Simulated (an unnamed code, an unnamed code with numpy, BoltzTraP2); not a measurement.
## CdTe: Seebeck coefficient, 300 K against p-type doping, fitted and tested on a withheld row

The database entry behind the starting cell differs from later determinations by our own check (an axis about 1.1 % short against later determinations), so it need not match the best structure at ambient conditions.

System: CdTe, 1 Cd and 1 Te in the cell, space group F-43m. Cell as run: a = 4.533, b = 4.533, c = 4.533 Å, angles 60.0, 60.0, 60.0°, 2 atoms. From the study “Band extrema and thermoelectric coefficients of CdTe”.

Method: DFT PBEsol, scalar-relativistic, plane waves, PAW (unnamed code). Settings shared by all rows: cutoff 420 eV, Gaussian occupations. The valence top is 3-fold degenerate, so holes have several branches whose masses depend on direction. Spin–orbit coupling, left out here, would split a branch off, which lowers the hole density of states and the p-type Seebeck coefficient. Semilocal functionals usually give gaps that are too small, and light masses that are too light along with them. Spin–orbit coupling is left out, which can shift and split bands of the heavier elements. The cell is held at the given size, where this functional leaves a pressure of 1.7 GPa; gaps, masses and elastic constants belong to that cell.

Boltzmann transport in rigid bands with a constant relaxation time, without phonon drag. Mean of the diagonal.

Computed values, one withheld:

| p-type doping (cm⁻³) | Seebeck coefficient, 300 K (μV/K) |
| --- | --- |
| 1.000e17 | 758.7 |
| 1.000e18 | 560.4 |
| 3.000e18 | 466.0 |
| 1.000e19 | ? |
| 3.000e19 | 271.0 |
| 1.000e20 | 173.8 |
| 3.000e20 | 95.6 |
| 1.000e21 | 46.4 |

**Question.** Choose a law, fit it, and give the withheld Seebeck coefficient, 300 K (p-type doping = 1.000e19 cm⁻³).

**Law.** For a non-degenerate semiconductor the Seebeck coefficient moves by (k/e) ln 10 = 198 μV/K for each decade of carriers, a straight line in log10 n. Only rows with |S| over 200 μV/K (a picked bound, near the onset of degeneracy) and past any maximum of |S| are used. In symbols, S = c0 + c1 log10 n, with Seebeck coefficient, 300 K in μV/K.

**Fit.** Least squares on 4 rows: the means are 18.2385 for log10 n and 514.025 for the value; the sums about the means are Sxx = 3.18153 and Sxy = -626.531. So c1 = Sxy/Sxx = -196.928 and c0 = 514.025 − c1 × 18.2385 = 4105.69.

| p-type doping (cm⁻³) | log10 n | computed | fit | computed − fit |
| --- | --- | --- | --- | --- |
| 1.000e17 | 17 | 758.7 | 757.91 | 0.79 |
| 1.000e18 | 18 | 560.4 | 560.99 | -0.59 |
| 3.000e18 | 18.477 | 466.0 | 467.05 | -1.05 |
| 3.000e19 | 19.477 | 271.0 | 270.12 | 0.88 |

The slope is -197 μV/K a decade, 99 % of the non-degenerate 198.

**Prediction.** At p-type doping = 1.000e19 cm⁻³, log10 n = 19, so the law predicts 364.06 μV/K. The computed value is 363.2 μV/K, 0.86 below the prediction (0.2 % of it). The row lies between fitted rows, so this is an interpolation. The miss is about equal to the rms residual of the fit, 0.84.

Measured cost of this study's runs, whether or not they are used above (unnamed code, PBEsol, CdTe, 2 atoms, cutoff 420 eV), all on 4 threads of Intel Xeon Platinum 8559C (Emerald Rapids), shared host:

| run | k-mesh | dense mesh | wall time |
| --- | --- | --- | --- |
| SCF | 6×6×6 | – | 1.6 s |
| SCF | 8×8×8 | – | 1 s |
| SCF, dense-mesh levels and bands, from a saved state | 8×8×8 | 18×18×18 | 3.9 s |
| SCF and states at listed k-points, from a saved state | 8×8×8 | – | 2.1 s |

[Hosts, paths, dates, database ids (printed as entryN), source tags and the programs' standing remarks are cut or masked in the printed files.]
